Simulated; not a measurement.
**Cerium in P6_3/mmc, not its usual structure: which magnetic order is lowest**

Aim: find out whether Cerium in P6_3/mmc, not its usual structure carries moments, and which collinear order costs least.

Method: PBE with U = 6 eV on Ce f; plane-wave spin-polarised DFT, collinear, default PAW files, self-consistent single point.

This is not the structure that Ce takes at ambient pressure and room temperature; it is a model or a phase of other conditions.

In doubt: a part-filled 4f shell, where there is one, can sit in one of many states, so energies may not be the lowest and differences between runs may mislead; warnings of the run leave room for a lower electronic state (step 4), so energies may not be the lowest and differences between runs may mislead.

## Step 1: The structure

The structure is hexagonal, space group P6_3/mmc (No. 194). Conventional cell: a = 3.650 Å, b = 3.650 Å, c = 5.960 Å, α = 90.00°, β = 90.00°, γ = 120.00°. Nearest to Ce lie 12 Ce at 3.65 Å.

## Step 2: Order 1, typed as ferro ++

A self-consistent run from these starting moments shows which magnetic state they lead to.

All moments start parallel, the simplest order.

Input file input.yaml:

```yaml
crystal:
  lattice:
    - [3.65, 0.0, 0.0]
    - [-1.825, 3.1609927238, 0.0]
    - [0.0, 0.0, 5.96]
  atoms:
    - { symbol: Ce, position: [0.3333333333, 0.6666666667, 0.25], spin: 1.0 }
    - { symbol: Ce, position: [0.6666666667, 0.3333333333, 0.75], spin: 1.0 }
magnetization:
  spin_polarized: true
kpoints:
  mp_grid: { grid: [12, 12, 6] }
hamiltonian:
  xc: pbe
  hubbard: { sites: [{ species: Ce, l: f, u_eff: 6.0 }] }
scf:
  occupations: { method: fermi_dirac, width: 0.15 }
  lower_state_search: "off"
checkpoint:
  write: ground.run
  compress: false
  write_wavefunctions: false
  write_every: 100000
```

Run with:

```sh
$ dft run input.yaml --threads 2 --pin off --max-ram 5120MiB --backend cpu --events-out ev --progress --plain --runs-dir out
```

Numbers of over 12 decimals in the logs are rounded to 6 here.

What it wrote:

```text
Ce: projections on atomic orbitals take those of the free atom [Kr 4d10] 4f1 5s2 5p6 5d1 6s2, of charge +0.00 (hamiltonian.pseudopotentials.projection_atoms); the dataset's partial waves leave at most 1.4e-5 of an orbital's norm unspanned inside its sphere
band count auto-derived: 31, from the close of a first SCF at 17 (N_el = 24.0; filled up to band 12; 17 by the electrons, moments and atoms)
Engine: dft, aarch64-unknown-linux-gnu
Pseudopotentials: kind: paw
Pseudopotential: Ce, paw, valence charge 12, recommended cutoff 420 eV (normal), Ce.paw
Functional definition: PBE
  parameter kappa = 0.804
  parameter beta = 0.066725
  exchange = pbe_x(kappa = kappa, mu = beta*pi^2/3)
  correlation = pbe_c(beta = beta)
Crystal: 2 atoms, lattice volume = 68.764 Å³
Basis set: ecut = 420 eV, 1315 PW (Γ)
Bands: 17, of which v1, the nominal top of the filled ones, is band 12 counted from 1 (11 counted from 0)
Symmetry: 24 space group operations
Space group: P63/mmc (ITA 194), of the structure as read, at distance tolerance 4.1e-5 Å
Magnetic group: BNS 194.263 (UNI 1493), of the structure as read, at distance tolerance 4.1e-5 Å
k-points: 76 of 864
Non-local potential: Ce, projectors of the file, l = 0: 3, l = 1: 2, l = 2: 2, l = 3: 3
PAW form: soft (Blöchl's): semilocal exchange-correlation on the pseudo side does not see the compensation charge
PAW one-centre angular grid: Ce, 590 points (default); XC on 64 Gauss nodes
Initial density: superposition of atomic densities (chi_scale 0.1, normalization cell)
Starting moments: Σ|m| = 2 μB on 2 of 2 sites
Initial wavefunctions: pseudopotential atomic-orbital guess
Functional: x = pbe(κ = 0.804, μ = 0.219515), c = pbe(β = 0.066725)
SCF iter   1: F=—  HF=-13156.853825 eV  |F-HF|=—  |Δ(HF+E_count)|=         —  Δρ=1.23e-1 (↑1.23e-1 ↓1.13e-1)  dr2=2.39e1  dr2_m=3.50e-1  M=0.519 μB ∫|m|=0.526 μB  β_m=0.30  ethr=3.10e-3  ⟨swp⟩=6.5  Hψ=14452  notcnv=0
preconditioner: auto → Kerker (q_TF=auto, 2.289 Å⁻¹)  [metal: Δε(μ)=0.015 eV  Ē_g=13.324 eV  σ=0.150 eV  W_gap=0.02  n_scr=22 (ndim 8)  ℏωp=20.0 eV  f_vac=0.002  D(μ)=2.65/eV (n_scr^D=22)]
spin=Collinear: Kerker preconditioning applied to the charge; magnetization (m = ρ↑ − ρ↓) channel mixes plain (no charge-response kernel on spin).
SCF iter   2: F=—  HF=-13150.750521 eV  |F-HF|=—  |Δ(HF+E_count)|=    6.10e0  Δρ=8.83e-2 (↑8.83e-2 ↓8.22e-2)  dr2=1.22e1  dr2_m=1.81e-1  M=0.440 μB ∫|m|=0.442 μB  β_m=0.30  ethr=3.10e-3  ⟨swp⟩=7.6  Hψ=8194  notcnv=0  defer=14
SCF iter   3: F=—  HF=-13159.352599 eV  |F-HF|=—  |Δ(HF+E_count)|=    8.60e0  Δρ=4.70e-1 (↑4.70e-1 ↓6.90e-2)  dr2=1.72e2  dr2_m=2.76e1  M=6.368 μB ∫|m|=6.368 μB  β_m=1.00  ethr=3.10e-3  ⟨swp⟩=15.4  Hψ=27448  notcnv=2  defer=186
SCF iter   4: F=—  HF=-13145.493107 eV  |F-HF|=—  |Δ(HF+E_count)|=    1.39e1  Δρ=1.38e-1 (↑1.38e-1 ↓5.36e-2)  dr2=6.15e0  dr2_m=4.92e0  M=0.668 μB ∫|m|=0.668 μB  β_m=0.30  ethr=3.10e-3  ⟨swp⟩=9.0  Hψ=23620  notcnv=0
SCF iter   5: F=—  HF=-13148.420361 eV  |F-HF|=—  |Δ(HF+E_count)|=    2.93e0  Δρ=9.85e-2 (↑9.85e-2 ↓5.01e-2)  dr2=9.15e0  dr2_m=1.56e0  M=0.438 μB ∫|m|=0.440 μB  β_m=0.30  ethr=3.10e-3  ⟨swp⟩=6.1  Hψ=7669  notcnv=0  defer=49
SCF iter   6: F=—  HF=-13149.399630 eV  |F-HF|=—  |Δ(HF+E_count)|=   9.79e-1  Δρ=8.72e-2 (↑8.72e-2 ↓5.06e-2)  dr2=9.56e0  dr2_m=8.16e-1  M=0.335 μB ∫|m|=0.342 μB  β_m=0.30  ethr=3.10e-3  ⟨swp⟩=5.5  Hψ=5354  notcnv=0  defer=83
SCF iter   7: F=—  HF=-13147.751076 eV  |F-HF|=—  |Δ(HF+E_count)|=    1.65e0  Δρ=6.43e-2 (↑6.43e-2 ↓4.03e-2)  dr2=5.67e0  dr2_m=4.01e-1  M=0.315 μB ∫|m|=0.315 μB  β_m=0.30  ethr=3.10e-3  ⟨swp⟩=8.4  Hψ=7494  notcnv=0  defer=122
Mixer restart at iter 7: flushing history
spin-set hold released at iteration 7 (site moments contracting): the magnetisation degrees of freedom join the quasi-Newton model from the next iteration; the mixer history was flushed
SCF iter   8: F=—  HF=-13146.318706 eV  |F-HF|=—  |Δ(HF+E_count)|=    1.43e0  Δρ=2.52e-2 (↑2.43e-2 ↓2.52e-2)  dr2=9.92e-1  dr2_m=1.35e-1  M=0.559 μB ∫|m|=0.559 μB  β_m=0.40  ethr=3.10e-3  ⟨swp⟩=7.9  Hψ=9915  notcnv=1  defer=171
SCF iter   9: F=—  HF=-13146.661648 eV  |F-HF|=—  |Δ(HF+E_count)|=   3.43e-1  Δρ=8.46e-2 (↑8.46e-2 ↓1.16e-2)  dr2=4.87e0  dr2_m=1.04e0  M=1.776 μB ∫|m|=1.776 μB  β_m=0.37  ethr=3.10e-3  ⟨swp⟩=5.3  Hψ=11318  notcnv=2  recentre
[...]
SCF iter  29: F=—  HF=-13147.345817 eV  |F-HF|=—  |Δ(HF+E_count)|=   1.88e-4  Δρ=1.30e-4 (↑1.30e-4 ↓7.15e-5)  dr2=1.99e-5  dr2_m=1.66e-6  M=2.713 μB ∫|m|=2.714 μB  β_m=0.94  ethr=8.93e-6  ⟨swp⟩=3.3  Hψ=5900  notcnv=0  defer=15
SCF iter  30: F=—  HF=-13147.345831 eV  |F-HF|=—  |Δ(HF+E_count)|=   1.34e-5  Δρ=1.63e-4 (↑1.63e-4 ↓3.74e-5)  dr2=1.67e-5  dr2_m=4.05e-6  M=2.703 μB ∫|m|=2.703 μB  β_m=0.94  ethr=8.30e-8  ⟨swp⟩=4.2  Hψ=6508  notcnv=0  defer=6
SCF iter  31: F=—  HF=-13147.345829 eV  |F-HF|=—  |Δ(HF+E_count)|=   1.84e-6  Δρ=5.57e-5 (↑5.57e-5 ↓1.30e-5)  dr2=2.29e-6  dr2_m=4.96e-7  M=2.702 μB ∫|m|=2.703 μB  β_m=0.97  ethr=6.96e-8  ⟨swp⟩=2.7  Hψ=4599  notcnv=0  defer=2
SCF iter  32: F=—  HF=-13147.345829 eV  |F-HF|=—  |Δ(HF+E_count)|=   7.86e-9  Δρ=1.85e-5 (↑1.85e-5 ↓2.91e-6)  dr2=2.17e-7  dr2_m=5.15e-8  M=2.702 μB ∫|m|=2.703 μB  β_m=0.99  ethr=9.52e-9  ⟨swp⟩=3.7  Hψ=5704  notcnv=1  defer=1
SCF iter  33: F=-13147.345829 eV  HF=-13147.345829 eV  |F-HF|=1.82e-8  |Δ(HF+E_count)|=   1.12e-7  Δρ=2.71e-6 (↑2.71e-6 ↓1.46e-6)  dr2=3.17e-9  dr2_m=1.75e-9  M=2.702 μB ∫|m|=2.703 μB  ethr=4.17e-10  ⟨swp⟩=12.5  Hψ=25710  notcnv=0
SCF 1, on 17 bands, converged in 33 iterations: F = -13147.345829 eV; the run's SCF on all bands comes behind
  greatest PAW one-centre occupation: 0.984 electrons in one spin orbital (limit 2), on the Ce atom at site 1 (counted from 0), in its partial waves of l = 0
The result of the SCF on 17 bands, without forces or a stress, told ahead of the SCF on all bands, whose result is the run's:
No search for a lower state was made along the close's negative reading: the deck asks for none (scf.lower_state_search: off) (following: asked_to_warn; scf.lower_state_search in the input reference).
SCF converged after 33 iterations
Magnetization: 2.7022 μB (13.3511 up, 10.6489 down)
Absolute magnetization: 2.7027 μB (∫|ρ↑−ρ↓|, with the PAW one-centre terms)
Spin contamination: 0.1017 ħ² per cell (⟨S²⟩ above its minimum at these occupations)
Per-site moments (μB) at R_I (Å): [(1.202318, 1.505553), (1.202318, 1.505553)]
Free energy (F): -13147.345829 eV
Harris-Foulkes:  -13147.345829 eV  (|F-HF|=1.82e-8)
Internal energy: -13146.903097 eV  (E = F + TS)
E sigma→0 (E₀):  -13147.124463 eV
Entropy (-TS):   -0.442732 eV (-221.366 meV/atom)
Fermi energy:    12.402122 eV
--- Per-component energies (eV) ---
  E_band       = -54.391876
  E_kinetic    = 732.971690
  E_local      = -840.627777  (includes V_loc(G=0)·N_el)
  E_nonlocal   = -70.553938
  E_hartree    = 273.042973
  E_xc         = -441.524914
  E_vxc        = -489.260608  (∫ρ·V_xc dr)
  E_hubbard    = 3.138268  (on-site DFT+U / exact-exchange correction)
  E_vhub       = -0.282072  (the Hubbard potential's part of the band-sum identity)
  E_paw        = -10961.620059  (= ΣΔE_a)
  E_vpaw       = 67.274030  (= ΣTr[D̂ρ^β])
  E_aug_tail   = 0.000000  (compensation charges beyond the density's cutoff)
  E_ewald      = -1841.729341
  E_smearing   = -0.442732  (= −TS)
  E_closure    = -0.000000  (closes the sum)
  Σ components = -13147.345829   (vs F -13147.345829, Δ=0.00e0)
--- Band table (eV; the first three rows and the last of 152) ---
  k-point 0 ↑: bands = [... 8 lower, 8.7716, 10.2412, 11.8719, 12.0226, 12.0566, 12.3427, 13.7154, 13.7154, ... 1 higher]
  k-point 1 ↑: bands = [... 8 lower, 8.9897, 10.2844, 11.8816, 12.0013, 12.0194, 12.3290, 13.6356, 13.6534, ... 1 higher]
  k-point 2 ↑: bands = [... 8 lower, 9.5491, 10.3384, 11.8423, 11.9105, 12.0192, 12.2616, 13.4636, 13.6054, ... 1 higher]
  k-point 75 ↓: bands = [... 8 lower, 11.8841, 11.8841, 12.2933, 12.2933, 13.8153, 13.8153, 14.8707, 14.8707, ... 1 higher]
Of that result alone: The SCF converged. Along the directions that its mixing steps explored, a Ritz value of the dielectric operator 1 − χ₀K read negative at each of the last 4 readings (its real part and the size of its imaginary part sum to between -4.8 and -3.5).
Bands: 31, of which v1, the nominal top of the filled ones, is band 12 counted from 1 (11 counted from 0)
Initial density: handed on by an earlier stage of this run
Starting moments: Σ|m| = 2 μB on 2 of 2 sites; this step starts from the density that it was given
iter 1 solved again at ethr=1.53e-9 eV; its pass at ethr=3.10e-3 eV (dr2=3.66e-7 eV) is discarded
SCF iter   1: F=—  HF=-13147.345855 eV  |F-HF|=—  |Δ(HF+E_count)|=         —  Δρ=5.61e-6 (↑5.61e-6 ↓1.29e-6)  dr2=2.13e-8  dr2_m=5.33e-9  M=2.702 μB ∫|m|=2.703 μB  β_m=0.30  ethr=1.53e-9  ⟨swp⟩=4.4  Hψ=33305  notcnv=0
preconditioner: auto → Kerker (q_TF=auto, 2.289 Å⁻¹)  [metal: Δε(μ)=0.004 eV  Ē_g=13.971 eV  σ=0.150 eV  W_gap=0.01  n_scr=22 (ndim 8)  ℏωp=20.0 eV  f_vac=0.004  D(μ)=6.27/eV (n_scr^D=84)]
spin=Collinear: Kerker preconditioning applied to the charge; magnetization (m = ρ↑ − ρ↓) channel mixes plain (no charge-response kernel on spin).
SCF iter   2: F=—  HF=-13147.345855 eV  |F-HF|=—  |Δ(HF+E_count)|=   5.62e-7  Δρ=5.88e-6 (↑5.88e-6 ↓1.12e-6)  dr2=1.15e-8  dr2_m=5.92e-9  M=2.702 μB ∫|m|=2.703 μB  β_m=0.30  ethr=8.88e-11  ⟨swp⟩=4.9  Hψ=15959  notcnv=0
SCF iter   3: F=—  HF=-13147.345855 eV  |F-HF|=—  |Δ(HF+E_count)|=   3.44e-8  Δρ=9.77e-6 (↑9.77e-6 ↓1.05e-6)  dr2=2.66e-8  dr2_m=1.59e-8  M=2.702 μB ∫|m|=2.703 μB  β_m=0.30  ethr=4.80e-11  ⟨swp⟩=2.0  Hψ=7017  notcnv=0  recentre
SCF iter   4: F=-13147.345855 eV  HF=-13147.345855 eV  |F-HF|=1.07e-9  |Δ(HF+E_count)|=   5.14e-8  Δρ=9.59e-7 (↑7.86e-7 ↓9.59e-7)  dr2=9.79e-10  dr2_m=2.98e-10  M=2.702 μB ∫|m|=2.703 μB  ethr=4.80e-11  ⟨swp⟩=2.1  Hψ=7185  notcnv=0
SCF 2 converged in 4 iterations: F = -13147.345855 eV  dr2 = 9.79e-10
No search for a lower state was made along the close's negative reading: the deck asks for none (scf.lower_state_search: off) (following: asked_to_warn; scf.lower_state_search in the input reference).
SCF converged after 37 iterations (33 of them on 17 bands)
Magnetization: 2.7023 μB (13.3512 up, 10.6488 down)
Absolute magnetization: 2.7028 μB (∫|ρ↑−ρ↓|, with the PAW one-centre terms)
Spin contamination: 0.1017 ħ² per cell (⟨S²⟩ above its minimum at these occupations)
Per-site moments (μB) at R_I (Å): [(1.202354, 1.505553), (1.202354, 1.505553)]
Free energy (F): -13147.345855 eV
Harris-Foulkes:  -13147.345855 eV  (|F-HF|=1.07e-9)
Internal energy: -13146.902893 eV  (E = F + TS)
E sigma→0 (E₀):  -13147.124374 eV
Entropy (-TS):   -0.442962 eV (-221.481 meV/atom)
Fermi energy:    12.402071 eV
--- Per-component energies (eV) ---
  E_band       = -54.392633
  E_kinetic    = 732.973429
  E_local      = -840.626666  (includes V_loc(G=0)·N_el)
  E_nonlocal   = -70.556383
  E_hartree    = 273.042529
  E_xc         = -441.525672
  E_vxc        = -489.261565  (∫ρ·V_xc dr)
  E_hubbard    = 3.138306  (on-site DFT+U / exact-exchange correction)
  E_vhub       = -0.281896  (the Hubbard potential's part of the band-sum identity)
  E_paw        = -10961.619096  (= ΣΔE_a)
  E_vpaw       = 67.274781  (= ΣTr[D̂ρ^β])
  E_aug_tail   = 0.000000  (compensation charges beyond the density's cutoff)
  E_ewald      = -1841.729341
  E_smearing   = -0.442962  (= −TS)
  E_closure    = 0.000000  (closes the sum)
  Σ components = -13147.345855   (vs F -13147.345855, Δ=0.00e0)
--- Band table (eV; the first three rows and the last of 152) ---
  k-point 0 ↑: bands = [... 8 lower, 8.7716, 10.2412, 11.8719, 12.0226, 12.0566, 12.3427, 13.7153, 13.7153, ... 15 higher]
  k-point 1 ↑: bands = [... 8 lower, 8.9897, 10.2844, 11.8816, 12.0012, 12.0194, 12.3289, 13.6355, 13.6534, ... 15 higher]
  k-point 2 ↑: bands = [... 8 lower, 9.5491, 10.3384, 11.8423, 11.9105, 12.0192, 12.2616, 13.4636, 13.6054, ... 15 higher]
  k-point 75 ↓: bands = [... 8 lower, 11.8841, 11.8841, 12.2933, 12.2933, 13.8152, 13.8152, 14.8707, 14.8707, ... 15 higher]
Occupation matrices written to <dir>
```

The job ended after 39 s (2 threads of Arm Neoverse V1, shared host; peak memory 0.55 GiB; 71 s of CPU time).

Site moment by atom:

```
atom  site moment (μB)
 Ce1              1.20
 Ce2              1.20
```

The run ends ferromagnetic, with moments up to 1.20 μB.

## Step 3: Start 2: antiferro +−

Opposed moments come next; the k mesh has the same density, so that energies compare.

Changes to input.yaml since step 2:

```diff
@@ -7,3 +7,3 @@
     - { symbol: Ce, position: [0.3333333333, 0.6666666667, 0.25], spin: 1.0 }
-    - { symbol: Ce, position: [0.6666666667, 0.3333333333, 0.75], spin: 1.0 }
+    - { symbol: Ce, position: [0.6666666667, 0.3333333333, 0.75], spin: -1.0 }
 magnetization:
```

What it wrote:

```text
[...]
Crystal: 2 atoms, lattice volume = 68.764 Å³
Basis set: ecut = 420 eV, 1315 PW (Γ)
Bands: 17, of which v1, the nominal top of the filled ones, is band 12 counted from 1 (11 counted from 0)
Symmetry: 12 space group operations
[...]
k-points: 76 of 864 (time reversal used)
[...]
Starting moments: Σ|m| = 2 μB on 2 of 2 sites
Starting magnetic order: antiferromagnet; an inversion exchanges its spin sublattices: spin-degenerate at every k-point
[...]
SCF iter   1: F=—  HF=-13156.876576 eV  |F-HF|=—  |Δ(HF+E_count)|=         —  Δρ=1.18e-1 (↑1.18e-1 ↓1.18e-1)  dr2=2.39e1  dr2_m=3.37e-1  M=0.000 μB ∫|m|=0.470 μB  β_m=0.30  ethr=3.10e-3  ⟨swp⟩=6.8  Hψ=15079  notcnv=0
[...]
SCF iter  47: F=-13147.346644 eV  HF=-13147.346644 eV  |F-HF|=1.31e-9  |Δ(HF+E_count)|=   2.46e-7  Δρ=3.05e-6 (↑3.05e-6 ↓1.85e-6)  dr2=7.27e-9  dr2_m=2.21e-9  M=0.000 μB ∫|m|=2.491 μB  ethr=4.17e-10  ⟨swp⟩=8.3  Hψ=19232  notcnv=0
SCF 1, on 17 bands, converged in 47 iterations: F = -13147.346644 eV; the run's SCF on all bands comes behind
[...]
SCF converged after 47 iterations
Magnetization: 0.0000 μB (12.0000 up, 12.0000 down)
Absolute magnetization: 2.4908 μB (∫|ρ↑−ρ↓|, with the PAW one-centre terms)
[...]
Per-site moments (μB) at R_I (Å): [(1.153965, 1.505553), (-1.153944, 1.505553)]
Free energy (F): -13147.346644 eV
[...]
Internal energy: -13146.899636 eV  (E = F + TS)
E sigma→0 (E₀):  -13147.123140 eV
Entropy (-TS):   -0.447008 eV (-223.504 meV/atom)
Fermi energy:    12.367730 eV
[...]
--- Band table (eV; the first three rows and the last of 152) ---
  k-point 0 ↑: bands = [... 8 lower, 8.9402, 10.4937, 11.9332, 12.2001, 13.8392, 13.8392, 13.8888, 14.5465, ... 1 higher]
  k-point 1 ↑: bands = [... 8 lower, 9.1571, 10.5377, 11.9335, 12.1724, 13.7421, 13.7729, 13.7729, 14.3971, ... 1 higher]
  k-point 2 ↑: bands = [... 8 lower, 9.7098, 10.5923, 11.9324, 12.0896, 13.3867, 13.7097, 13.7097, 13.9903, ... 1 higher]
  k-point 75 ↓: bands = [... 8 lower, 11.6979, 11.7274, 12.1334, 12.1987, 12.3625, 12.4736, 13.4266, 13.8889, ... 1 higher]
[...]
Bands: 31, of which v1, the nominal top of the filled ones, is band 12 counted from 1 (11 counted from 0)
[...]
SCF iter   2: F=-13147.346644 eV  HF=-13147.346644 eV  |F-HF|=1.08e-9  |Δ(HF+E_count)|=  9.50e-10  Δρ=2.73e-6 (↑1.50e-6 ↓2.73e-6)  dr2=6.80e-9  dr2_m=1.57e-9  M=0.000 μB ∫|m|=2.491 μB  ethr=2.45e-11  ⟨swp⟩=5.5  Hψ=16845  notcnv=0
SCF 2 converged in 2 iterations: F = -13147.346644 eV  dr2 = 6.80e-9
[...]
SCF converged after 49 iterations (47 of them on 17 bands)
Magnetization: 0.0001 μB (12.0000 up, 12.0000 down)
Absolute magnetization: 2.4908 μB (∫|ρ↑−ρ↓|, with the PAW one-centre terms)
[...]
Per-site moments (μB) at R_I (Å): [(1.153986, 1.505553), (-1.153929, 1.505553)]
Free energy (F): -13147.346644 eV
[...]
Internal energy: -13146.899635 eV  (E = F + TS)
E sigma→0 (E₀):  -13147.123139 eV
Entropy (-TS):   -0.447010 eV (-223.505 meV/atom)
Fermi energy:    12.367724 eV
[...]
--- Band table (eV; the first three rows and the last of 152) ---
  k-point 0 ↑: bands = [... 8 lower, 8.9402, 10.4937, 11.9332, 12.2001, 13.8392, 13.8392, 13.8887, 14.5465, ... 15 higher]
  k-point 1 ↑: bands = [... 8 lower, 9.1571, 10.5377, 11.9335, 12.1724, 13.7421, 13.7729, 13.7729, 14.3971, ... 15 higher]
  k-point 2 ↑: bands = [... 8 lower, 9.7098, 10.5923, 11.9324, 12.0896, 13.3867, 13.7097, 13.7097, 13.9903, ... 15 higher]
  k-point 75 ↓: bands = [... 8 lower, 11.6979, 11.7274, 12.1334, 12.1987, 12.3625, 12.4736, 13.4266, 13.8889, ... 15 higher]
Occupation matrices written to <dir>
```

The job ended after 82 s (2 threads; peak memory 0.63 GiB; 2.6 min of CPU time).

Site moment by atom:

```
atom  site moment (μB)
 Ce1              1.15
 Ce2             -1.15
```

The run ends antiferromagnetic, with moments up to 1.15 μB, 0.394 meV an atom below the first run in free energy.

## Step 4: Run 3 (antiferro q=(0,0,1/2) +−+−)

Wavevectors q are in fractions of the reciprocal vectors of the first cell as typed.

The cell is doubled to 4 atoms to hold this order.

input.yaml, the sections that differ from step 3:

```yaml
crystal:
  lattice:
    - [3.65, 0.0, 0.0]
    - [-1.825, 3.1609927238, 0.0]
    - [0.0, 0.0, 11.92]
  atoms:
    - { symbol: Ce, position: [0.3333333333, 0.6666666667, 0.125], spin: 1.0 }
    - { symbol: Ce, position: [0.3333333333, 0.6666666667, 0.625], spin: -1.0 }
    - { symbol: Ce, position: [0.6666666667, 0.3333333333, 0.375], spin: 1.0 }
    - { symbol: Ce, position: [0.6666666667, 0.3333333333, 0.875], spin: -1.0 }
kpoints:
  mp_grid: { grid: [12, 12, 3] }
# magnetization, hamiltonian, scf, checkpoint: as in step 3
```

What it wrote:

```text
[...]
Crystal: 4 atoms, lattice volume = 137.528 Å³
Basis set: ecut = 420 eV, 2655 PW (Γ)
Bands: 32, of which v1, the nominal top of the filled ones, is band 24 counted from 1 (23 counted from 0)
Symmetry: 12 space group operations
[...]
k-points: 50 of 432
[...]
Starting moments: Σ|m| = 4 μB on 4 of 4 sites
[...]
k-point 1 ↑: bands = [... 20 lower, 12.4860, 12.5057, 12.5607, 12.6509, 12.6509, 12.6841, 12.6841, 12.6857, ... 32 higher]
  k-point 2 ↑: bands = [... 20 lower, 12.3551, 12.3585, 12.5192, 12.5746, 12.6354, 12.6595, 12.6872, 12.6886, ... 32 higher]
  k-point 49 ↓: bands = [... 20 lower, 11.9788, 11.9788, 12.2829, 12.4203, 12.6952, 12.6952, 12.8411, 12.8851, ... 32 higher]
Occupation matrices written to <dir>
[key lines of the parts left out:]
SCF converged after 71 iterations (62 of them on 32 bands)
Magnetization: 0.0000 μB (24.0000 up, 24.0000 down)
Free energy (F): -26293.008465 eV
Fermi energy:    12.428144 eV
```

It took 93 s on 2 threads; peak memory 0.92 GiB.

Site moment by atom:

```
atom  site moment (μB)
 Ce1             0.725
 Ce2            -0.725
 Ce3             0.725
 Ce4            -0.725
```

The run ends antiferromagnetic, with moments up to 0.725 μB, 421 meV an atom above the first run in free energy.

(Continued in part 2 of 2.)

[Logs and program files are shortened in this print: banners, set-up blocks, solver, clock and traceback lines can be left out without a mark of their own.]

[Logs are printed without paths, hosts, clocks, repeated set-up lines and the standing remarks that a program may print on its own settings, such as how far it seeks lower states.]

[Hosts, paths, dates, database ids (printed as entryN), source tags and the programs' standing remarks are cut or masked in the printed files.]

[Where a cell is said to come from a database of computed structures, the database is the Materials Project.]
